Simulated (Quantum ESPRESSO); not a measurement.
# TiTe2 (P-3m1): a volume series of phonon spectra, part 2 of 8

Wanted: mode Grüneisen parameters of TiTe2 and a free-energy fit over volumes.

Quantum ESPRESSO 7.5; DFT PBE, scalar-relativistic, plane waves, GBRV ultrasoft pseudopotentials.

So far. Step 2 (A first coarse run): The start is under 0.90 GPa at this level and looks like a metal on this mesh.

## 3. Finding the static equilibrium

Phonons are second derivatives about a minimum, so cell and atoms are relaxed first, inside the symmetry of the start.

Contents of relax.in:

```
&CONTROL
  calculation   = 'vc-relax'
  prefix        = 'x'
  outdir        = './tmp'
  pseudo_dir    = './pseudo'
  tprnfor       = .true.
  tstress       = .true.
  forc_conv_thr = 2.0d-05
  etot_conv_thr = 1.0d-07
  nstep         = 40
/
&SYSTEM
  ibrav       = 0
  nat         = 3
  ntyp        = 2
  ecutwfc     = 40.0
  ecutrho     = 240.0
  occupations = 'smearing'
  smearing    = 'mv'
  degauss     = 0.02
/
&ELECTRONS
  conv_thr         = 1.0d-11
  mixing_beta      = 0.7
  electron_maxstep = 100
/
&IONS
/
&CELL
  press_conv_thr = 0.1
/
ATOMIC_SPECIES
 Ti     47.8670  Ti.upf
 Te    127.6000  Te.upf
CELL_PARAMETERS angstrom
     3.777000000    0.000000000    0.000000000
    -1.888500000    3.270977950    0.000000000
     0.000000000    0.000000000    6.498000000
ATOMIC_POSITIONS crystal
 Ti     0.000000000   0.000000000   0.000000000
 Te     0.666666667   0.333333333   0.262800000
 Te     0.333333333   0.666666667   0.737200000
K_POINTS automatic
 12 12 6 0 0 0
```

On the command line:

```
$ OMP_NUM_THREADS=1 mpirun -n 8 pw.x -nk 8 -in relax.in > relax.out
```

The log of the run:

```text
[banner, memory and clock lines left out]
Program PWSCF v.7.5

     Message from routine setup:
     using ibrav=0 with symmetry is DISCOURAGED, use correct ibrav instead

     G-vector sticks info

     bravais-lattice index     =            0
     lattice parameter (alat)  =       7.1375  a.u.
     unit-cell volume          =     541.7525 (a.u.)^3
     number of atoms/cell      =            3
     number of atomic types    =            2
     number of electrons       =        24.00
     number of Kohn-Sham states=           16
     kinetic-energy cutoff     =      40.0000  Ry
     charge density cutoff     =     240.0000  Ry
     scf convergence threshold =      1.0E-11
     mixing beta               =       0.7000
     number of iterations used =            8  plain     mixing
     energy convergence thresh.=      1.0E-07
     force convergence thresh. =      2.0E-05
     press convergence thresh. =      1.0E-01
     Exchange-correlation= SLA  PW   PBE  PBE
                           (   1   4   3   4   0   0   0)
     nstep                     =           40

     celldm(1)=   7.137496  celldm(2)=   0.000000  celldm(3)=   0.000000
     celldm(4)=   0.000000  celldm(5)=   0.000000  celldm(6)=   0.000000

     crystal axes: (cart. coord. in units of alat)
               a(1) = (   1.000000   0.000000   0.000000 )
               a(2) = (  -0.500000   0.866025   0.000000 )
               a(3) = (   0.000000   0.000000   1.720413 )

     reciprocal axes: (cart. coord. in units 2 pi/alat)
               b(1) = (  1.000000  0.577350 -0.000000 )
               b(2) = (  0.000000  1.154701  0.000000 )
               b(3) = (  0.000000 -0.000000  0.581256 )

     PseudoPot. # 1 for Ti read from file:
     ./pseudo/Ti.upf
     Pseudo is Ultrasoft + core correction, Zval = 12.0
     Using radial grid of  851 points,  6 beta functions with:
                l(1) =   0
                l(2) =   0
                l(3) =   1
                l(4) =   1
                l(5) =   2
                l(6) =   2
     Q(r) pseudized with  6 coefficients,  rinner =    1.000   1.000   1.000
                                                       1.000   1.000

     PseudoPot. # 2 for Te read from file:
     ./pseudo/Te.upf
     Pseudo is Ultrasoft + core correction, Zval =  6.0
     Using radial grid of  891 points,  5 beta functions with:
                l(1) =   0
                l(2) =   0
                l(3) =   1
                l(4) =   1
                l(5) =   2
     Q(r) pseudized with  6 coefficients,  rinner =    1.800   1.800   1.800
                                                       1.800   1.800

     atomic species   valence    mass     pseudopotential
     Ti               12.00    47.86700     Ti( 1.00)
     Te                6.00   127.60000     Te( 1.00)

     12 Sym. Ops., with inversion, found

   Cartesian axes

     site n.     atom                  positions (alat units)
         1        Ti     tau(   1) = (   0.0000000   0.0000000   0.0000000  )
         2        Te     tau(   2) = (   0.5000000   0.2886751   0.4521245  )
         3        Te     tau(   3) = (  -0.0000000   0.5773503   1.2682885  )

     number of k points=   100  Marzari-Vanderbilt smearing, width (Ry)=  0.0200

     Number of k-points >= 100: set verbosity='high' to print them.

     Dense  grid:    34075 G-vectors     FFT dimensions: (  36,  36,  64)

     Smooth grid:    18571 G-vectors     FFT dimensions: (  30,  30,  50)

     Check: negative core charge=   -0.000001

     Initial potential from superposition of free atoms

     starting charge      22.9995, renormalised to      24.0000

     negative rho (up, down):  1.537E-03 0.000E+00
     Starting wfcs are   18 randomized atomic wfcs

     per-process dynamical memory:    35.8 Mb

     Self-consistent Calculation

     iteration #  1     ecut=    40.00 Ry     beta= 0.70
     Davidson diagonalization with overlap
     ethr =  1.00E-02,  avg # of iterations =  2.0

     negative rho (up, down):  9.735E-04 0.000E+00

     total energy              =    -171.84662939 Ry
     estimated scf accuracy    <       0.81599213 Ry

     iteration #  2     ecut=    40.00 Ry     beta= 0.70
     Davidson diagonalization with overlap
     ethr =  3.40E-03,  avg # of iterations =  5.2

     negative rho (up, down):  1.161E-03 0.000E+00

     total energy              =    -171.85954191 Ry
     estimated scf accuracy    <       6.19551381 Ry

     iteration #  3     ecut=    40.00 Ry     beta= 0.70
     Davidson diagonalization with overlap
     ethr =  3.40E-03,  avg # of iterations =  5.2

     negative rho (up, down):  1.185E-03 0.000E+00

     total energy              =    -172.39789839 Ry
     estimated scf accuracy    <       0.24494170 Ry

     iteration #  4     ecut=    40.00 Ry     beta= 0.70
     Davidson diagonalization with overlap
     ethr =  1.02E-03,  avg # of iterations =  3.1

     negative rho (up, down):  1.204E-03 0.000E+00

     total energy              =    -172.38423754 Ry
     estimated scf accuracy    <       0.10670935 Ry

     iteration #  5     ecut=    40.00 Ry     beta= 0.70
     Davidson diagonalization with overlap
     ethr =  4.45E-04,  avg # of iterations =  4.4

     negative rho (up, down):  1.155E-03 0.000E+00

     total energy              =    -172.40044785 Ry
     estimated scf accuracy    <       0.00949422 Ry

     iteration #  6     ecut=    40.00 Ry     beta= 0.70
     Davidson diagonalization with overlap
     ethr =  3.96E-05,  avg # of iterations =  4.1

     negative rho (up, down):  1.161E-03 0.000E+00

     total energy              =    -172.40277969 Ry
     estimated scf accuracy    <       0.00277071 Ry

     iteration #  7     ecut=    40.00 Ry     beta= 0.70
     Davidson diagonalization with overlap
     ethr =  1.15E-05,  avg # of iterations =  2.1

     negative rho (up, down):  1.166E-03 0.000E+00

     total energy              =    -172.40296283 Ry
     estimated scf accuracy    <       0.00019965 Ry

     iteration #  8     ecut=    40.00 Ry     beta= 0.70
     Davidson diagonalization with overlap
     ethr =  8.32E-07,  avg # of iterations =  4.3

     negative rho (up, down):  1.167E-03 0.000E+00

     total energy              =    -172.40301904 Ry
     estimated scf accuracy    <       0.00000542 Ry

     iteration #  9     ecut=    40.00 Ry     beta= 0.70
     Davidson diagonalization with overlap
     ethr =  2.26E-08,  avg # of iterations =  4.0

     negative rho (up, down):  1.167E-03 0.000E+00

     total energy              =    -172.40302045 Ry
     estimated scf accuracy    <       0.00000565 Ry

[...]
-0.000000000  -0.000000000   6.821277665

ATOMIC_POSITIONS (crystal)
Ti              -0.0000000000        0.0000000000       -0.0000000000
Te               0.6666666670        0.3333333330        0.2530329552
Te               0.3333333330        0.6666666670        0.7469670448
End final coordinates

     Writing config-only to output data dir ./tmp/x.save/ :
     XML data file

     Final scf calculation at the relaxed structure.
     The G-vectors are recalculated for the final unit cell
     Results may differ from those at the preceding step.

     G-vector sticks info

     bravais-lattice index     =            0
     lattice parameter (alat)  =       7.1375  a.u.
     unit-cell volume          =     568.7990 (a.u.)^3
     number of atoms/cell      =            3
     number of atomic types    =            2
     number of electrons       =        24.00
     number of Kohn-Sham states=           16
     kinetic-energy cutoff     =      40.0000  Ry
     charge density cutoff     =     240.0000  Ry
     scf convergence threshold =      1.0E-13
     mixing beta               =       0.7000
     number of iterations used =            8  plain     mixing
     press convergence thresh. =      1.0E-01
     Exchange-correlation= SLA  PW   PBE  PBE
                           (   1   4   3   4   0   0   0)

     celldm(1)=   7.137496  celldm(2)=   0.000000  celldm(3)=   0.000000
     celldm(4)=   0.000000  celldm(5)=   0.000000  celldm(6)=   0.000000

     crystal axes: (cart. coord. in units of alat)
               a(1) = (   1.000083   0.000000  -0.000000 )
               a(2) = (  -0.500041   0.866097  -0.000000 )
               a(3) = (  -0.000000  -0.000000   1.806004 )

     reciprocal axes: (cart. coord. in units 2 pi/alat)
               b(1) = (  0.999917  0.577302  0.000000 )
               b(2) = ( -0.000000  1.154605  0.000000 )
               b(3) = (  0.000000  0.000000  0.553709 )

     PseudoPot. # 1 for Ti read from file:
     ./pseudo/Ti.upf
     Pseudo is Ultrasoft + core correction, Zval = 12.0
     Using radial grid of  851 points,  6 beta functions with:
                l(1) =   0
                l(2) =   0
                l(3) =   1
                l(4) =   1
                l(5) =   2
                l(6) =   2
     Q(r) pseudized with  6 coefficients,  rinner =    1.000   1.000   1.000
                                                       1.000   1.000

     PseudoPot. # 2 for Te read from file:
     ./pseudo/Te.upf
     Pseudo is Ultrasoft + core correction, Zval =  6.0
     Using radial grid of  891 points,  5 beta functions with:
                l(1) =   0
                l(2) =   0
                l(3) =   1
                l(4) =   1
                l(5) =   2
     Q(r) pseudized with  6 coefficients,  rinner =    1.800   1.800   1.800
                                                       1.800   1.800

     atomic species   valence    mass     pseudopotential
     Ti               12.00    47.86700     Ti( 1.00)
     Te                6.00   127.60000     Te( 1.00)

     12 Sym. Ops., with inversion, found

   Cartesian axes

     site n.     atom                  positions (alat units)
         1        Ti     tau(   1) = (  -0.0000000   0.0000000   0.0000000  )
         2        Te     tau(   2) = (   0.5000414   0.2886990   0.4569786  )
         3        Te     tau(   3) = (  -0.0000000   0.5773981   1.3490256  )

     number of k points=   100  Marzari-Vanderbilt smearing, width (Ry)=  0.0200

     Number of k-points >= 100: set verbosity='high' to print them.

     Dense  grid:    35829 G-vectors     FFT dimensions: (  36,  36,  64)

     Smooth grid:    19425 G-vectors     FFT dimensions: (  30,  30,  54)

     Check: negative core charge=   -0.000001

     Initial potential from superposition of free atoms

     starting charge      22.9995, renormalised to      24.0000

[...]
Starting wfcs are   18 randomized atomic wfcs

     per-process dynamical memory:    47.2 Mb

     Self-consistent Calculation

[...]
total energy              =    -172.40402843 Ry
[...]
iteration #  9     ecut=    40.00 Ry     beta= 0.70
     Davidson diagonalization with overlap
     ethr =  7.72E-09,  avg # of iterations =  3.8

[...]
total energy              =    -172.40402898 Ry
     estimated scf accuracy    <       0.00000077 Ry

     iteration # 10     ecut=    40.00 Ry     beta= 0.70
     Davidson diagonalization with overlap
     ethr =  3.22E-09,  avg # of iterations =  1.6

[...]
total energy              =    -172.40402906 Ry
     estimated scf accuracy    <       0.00000003 Ry

     iteration # 11     ecut=    40.00 Ry     beta= 0.70
     Davidson diagonalization with overlap
     ethr =  1.11E-10,  avg # of iterations =  4.6

     negative rho (up, down):  1.228E-03 0.000E+00

     total energy              =    -172.40402908 Ry
     estimated scf accuracy    <          1.1E-09 Ry

     iteration # 12     ecut=    40.00 Ry     beta= 0.70
     Davidson diagonalization with overlap
     ethr =  4.74E-12,  avg # of iterations =  3.8

     negative rho (up, down):  1.228E-03 0.000E+00

     total energy              =    -172.40402908 Ry
     estimated scf accuracy    <          2.4E-10 Ry

     iteration # 13     ecut=    40.00 Ry     beta= 0.70
     Davidson diagonalization with overlap
     ethr =  9.86E-13,  avg # of iterations =  2.7

     negative rho (up, down):  1.228E-03 0.000E+00

     total energy              =    -172.40402908 Ry
     estimated scf accuracy    <          1.6E-11 Ry

     iteration # 14     ecut=    40.00 Ry     beta= 0.70
     Davidson diagonalization with overlap
     ethr =  1.00E-13,  avg # of iterations =  3.4

     negative rho (up, down):  1.228E-03 0.000E+00

     total energy              =    -172.40402908 Ry
     estimated scf accuracy    <          2.8E-12 Ry

     iteration # 15     ecut=    40.00 Ry     beta= 0.70
     Davidson diagonalization with overlap
     ethr =  1.00E-13,  avg # of iterations =  1.0

     negative rho (up, down):  1.228E-03 0.000E+00

     total energy              =    -172.40402908 Ry
     estimated scf accuracy    <          2.7E-13 Ry

     iteration # 16     ecut=    40.00 Ry     beta= 0.70
     Davidson diagonalization with overlap
     ethr =  1.00E-13,  avg # of iterations =  1.0

     negative rho (up, down):  1.228E-03 0.000E+00

     End of self-consistent calculation

     Number of k-points >= 100: set verbosity='high' to print the bands.

     the Fermi energy is     7.3454 ev

!    total energy              =    -172.40402908 Ry
     estimated scf accuracy    <          3.0E-15 Ry
     smearing contrib. (-TS)   =      -0.00045103 Ry
     internal energy E=F+TS    =    -172.40357805 Ry

     The total energy is F=E-TS. E is the sum of the following terms:
     one-electron contribution =     -88.82280228 Ry
     hartree contribution      =      51.72652187 Ry
     xc contribution           =     -46.93723546 Ry
     ewald contribution        =     -88.37006218 Ry

     convergence has been achieved in  16 iterations

     negative rho (up, down):  1.228E-03 0.000E+00

     Forces acting on atoms (cartesian axes, Ry/au):

     atom    1 type  1   force =     0.00000000   -0.00000000    0.00000000
     atom    2 type  2   force =     0.00000000   -0.00000000    0.00000562
     atom    3 type  2   force =    -0.00000000   -0.00000000   -0.00000562

     Total force =     0.000008     Total SCF correction =     0.000000

     Computing stress (Cartesian axis) and pressure

     negative rho (up, down):  1.228E-03 0.000E+00
          total   stress  (Ry/bohr**3)                   (kbar)     P=       -0.03
  -0.00000025   0.00000000  -0.00000000           -0.04        0.00       -0.00
   0.00000000  -0.00000025  -0.00000000            0.00       -0.04       -0.00
   0.00000000   0.00000000  -0.00000014            0.00        0.00       -0.02

     XML data file, charge density, pseudopotentials, collected wavefunctions
```

It took 2.2 min on 8 MPI ranks of Arm Neoverse V2, shared host.

The steps of the relaxation:

```
step  energy less that of the first step (eV)  largest force (eV/Å)  volume (Å³)
   1                                   0.0000                0.0420        80.28
   2                                  -0.0024                0.0152        80.69
   3                                  -0.0044                0.0784        81.24
   4                                  -0.0056                0.1189        81.76
   5                                  -0.0070                0.1349        82.28
   6                                  -0.0092                0.1265        82.95
   7                                  -0.0120                0.0766        83.81
   8                                  -0.0133                0.0092        84.37
   9                                  -0.0134                0.0118        84.43
  10                                  -0.0135                0.0182        84.38
  11                                  -0.0136                0.0186        84.27
  12                                  -0.0136                0.0107        84.19
  13                                  -0.0136                0.0035        84.20
  14                                  -0.0136                0.0002        84.25
  15                                  -0.0136                0.0005        84.28
  16                                  -0.0136                0.0001        84.29
  17                                  -0.0137                0.0001        84.29
```

```
conventional cell, symmetrised  before  after  change
                         a (Å)   3.777  3.777  +0.0 %
                         b (Å)   3.777  3.777  +0.0 %
                         c (Å)   6.498  6.821  +5.0 %
              volume (Å³/atom)   26.76  28.10  +5.0 %
```

The atoms that moved most (Å, as changes of fractional coordinates times the final cell):

```
atom     dx     dy      dz  length
 Te3  0.000  0.000   0.067   0.067
 Te2  0.000  0.000  -0.067   0.067
```

Final coordinates:

```xyz
3
Lattice="3.7773 0.0000 0.0000 -1.8887 3.2712 0.0000 0.0000 0.0000 6.8213" Properties=species:S:1:pos:R:3 pbc="T T T"
Ti    0.0000    0.0000    0.0000
Te    1.8887    1.0904    1.7260
Te    0.0000    2.1808    5.0953
```

This step gave:

* volume per atom: 28.10 Å³
* pressure: -0.003333 GPa

After the last step pw.x solved the final cell once more on a basis chosen for it, which moves the energy without moving the atoms.

[end of part 2 of 8]

[Logs are printed without paths, hosts, clocks, repeated set-up lines and the standing remarks that a program may print on its own settings, such as how far it seeks lower states.]

[Hosts, paths, dates, database ids (printed as entryN), source tags and the programs' standing remarks are cut or masked in the printed files.]

[A step with changed settings may run another functional than the one named; its input shows which.]

[Pressures of single members of a volume series are the stress at the run's cutoff; with an incomplete basis they can lie off −dE/dV of the same runs, and they are not shown converged.]
